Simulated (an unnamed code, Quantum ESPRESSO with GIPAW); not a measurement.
# From a shielding tensor to span, skew and asymmetry: 39K in KHCO2

A GIPAW calculation (PBEsol, plane-wave PAW, Quantum ESPRESSO with GIPAW in a patched development version; no macroscopic shape term) gives this shielding tensor, in ppm and Cartesian axes, for one K site of KHCO2 (atom 1; KO8; site symmetry 2/m):

```
   1196.15        0.00        0.00
      0.00     1195.66      -20.86
      0.00        7.69     1213.58
```

The cell is the Cmcm form of a database entry, atoms relaxed, static and at 0 K.

**Task.** Find the isotropic shielding, the principal values, span and skew, and the reduced anisotropy and asymmetry.

1. The isotropic value is a third of the trace: (1196.15 + 1195.66 + 1213.58) / 3 = 1201.8 ppm.

2. Line positions depend to first order on the symmetric part alone, (σ + σᵀ)/2. The antisymmetric part, at most 14.3 ppm here, drops out. Less the isotropic value, the symmetric part is

```
     -5.65        0.00        0.00
      0.00       -6.14       -6.58
      0.00       -6.58       11.78
```

3. For this traceless matrix D, let p = tr(D²)/6 = 49.19 and q = det(D)/2 = 326.6. With φ = arccos(q / p^(3/2)) / 3 = 6.26°, the eigenvalues are 2√p cos(φ + 120°·m): 13.9, -5.6 and -8.3. So σ11 = 1193.5, σ22 = 1196.2 and σ33 = 1215.7 ppm.

4. Span Ω = σ33 − σ11 = 22.2 ppm. Skew κ = 3(σ_iso − σ22)/Ω = 0.76.

5. In the Haeberlen order, zz is the value farthest from σ_iso (1215.7), yy the nearest (1196.2). The reduced anisotropy is σ_zz − σ_iso = 13.9 ppm and η = (σ_yy − σ_xx)/(σ_zz − σ_iso) = 0.19.

6. From the shielding alone, a static powder pattern of a rigid site is 22.2 ppm wide, with its peak 19.6 ppm from the most shielded edge; the quadrupolar coupling of this nucleus reshapes it and can swamp it.

Wall times in the study that this comes from, which may hold more runs than are used here (PBEsol, KHCO2, 10 atoms, k-mesh 4×4×3, cutoff 55 Ry), all on 4 MPI ranks of Intel Xeon Platinum 8259CL at 2.50GHz (Skylake/Cascade Lake), shared host:

| program | run | wall time |
| --- | --- | --- |
| Quantum ESPRESSO's pw.x | SCF | 2.4 min |
| Quantum ESPRESSO's gipaw.x | NMR shieldings | 10 min |

Each time is that of one step. Some steps read the files of earlier runs, which need not all be listed here.

[Banner, clock, file and message-heading lines were taken out of the pw.x and gipaw.x logs.]

[Logs are printed without paths, hosts, clocks, repeated set-up lines and the standing remarks that a program may print on its own settings, such as how far it seeks lower states.]

[Hosts, paths, dates, database ids (printed as entryN), source tags and the programs' standing remarks are cut or masked in the printed files.]

[This study's Quantum ESPRESSO runs used a patched development version (8.0dev).]
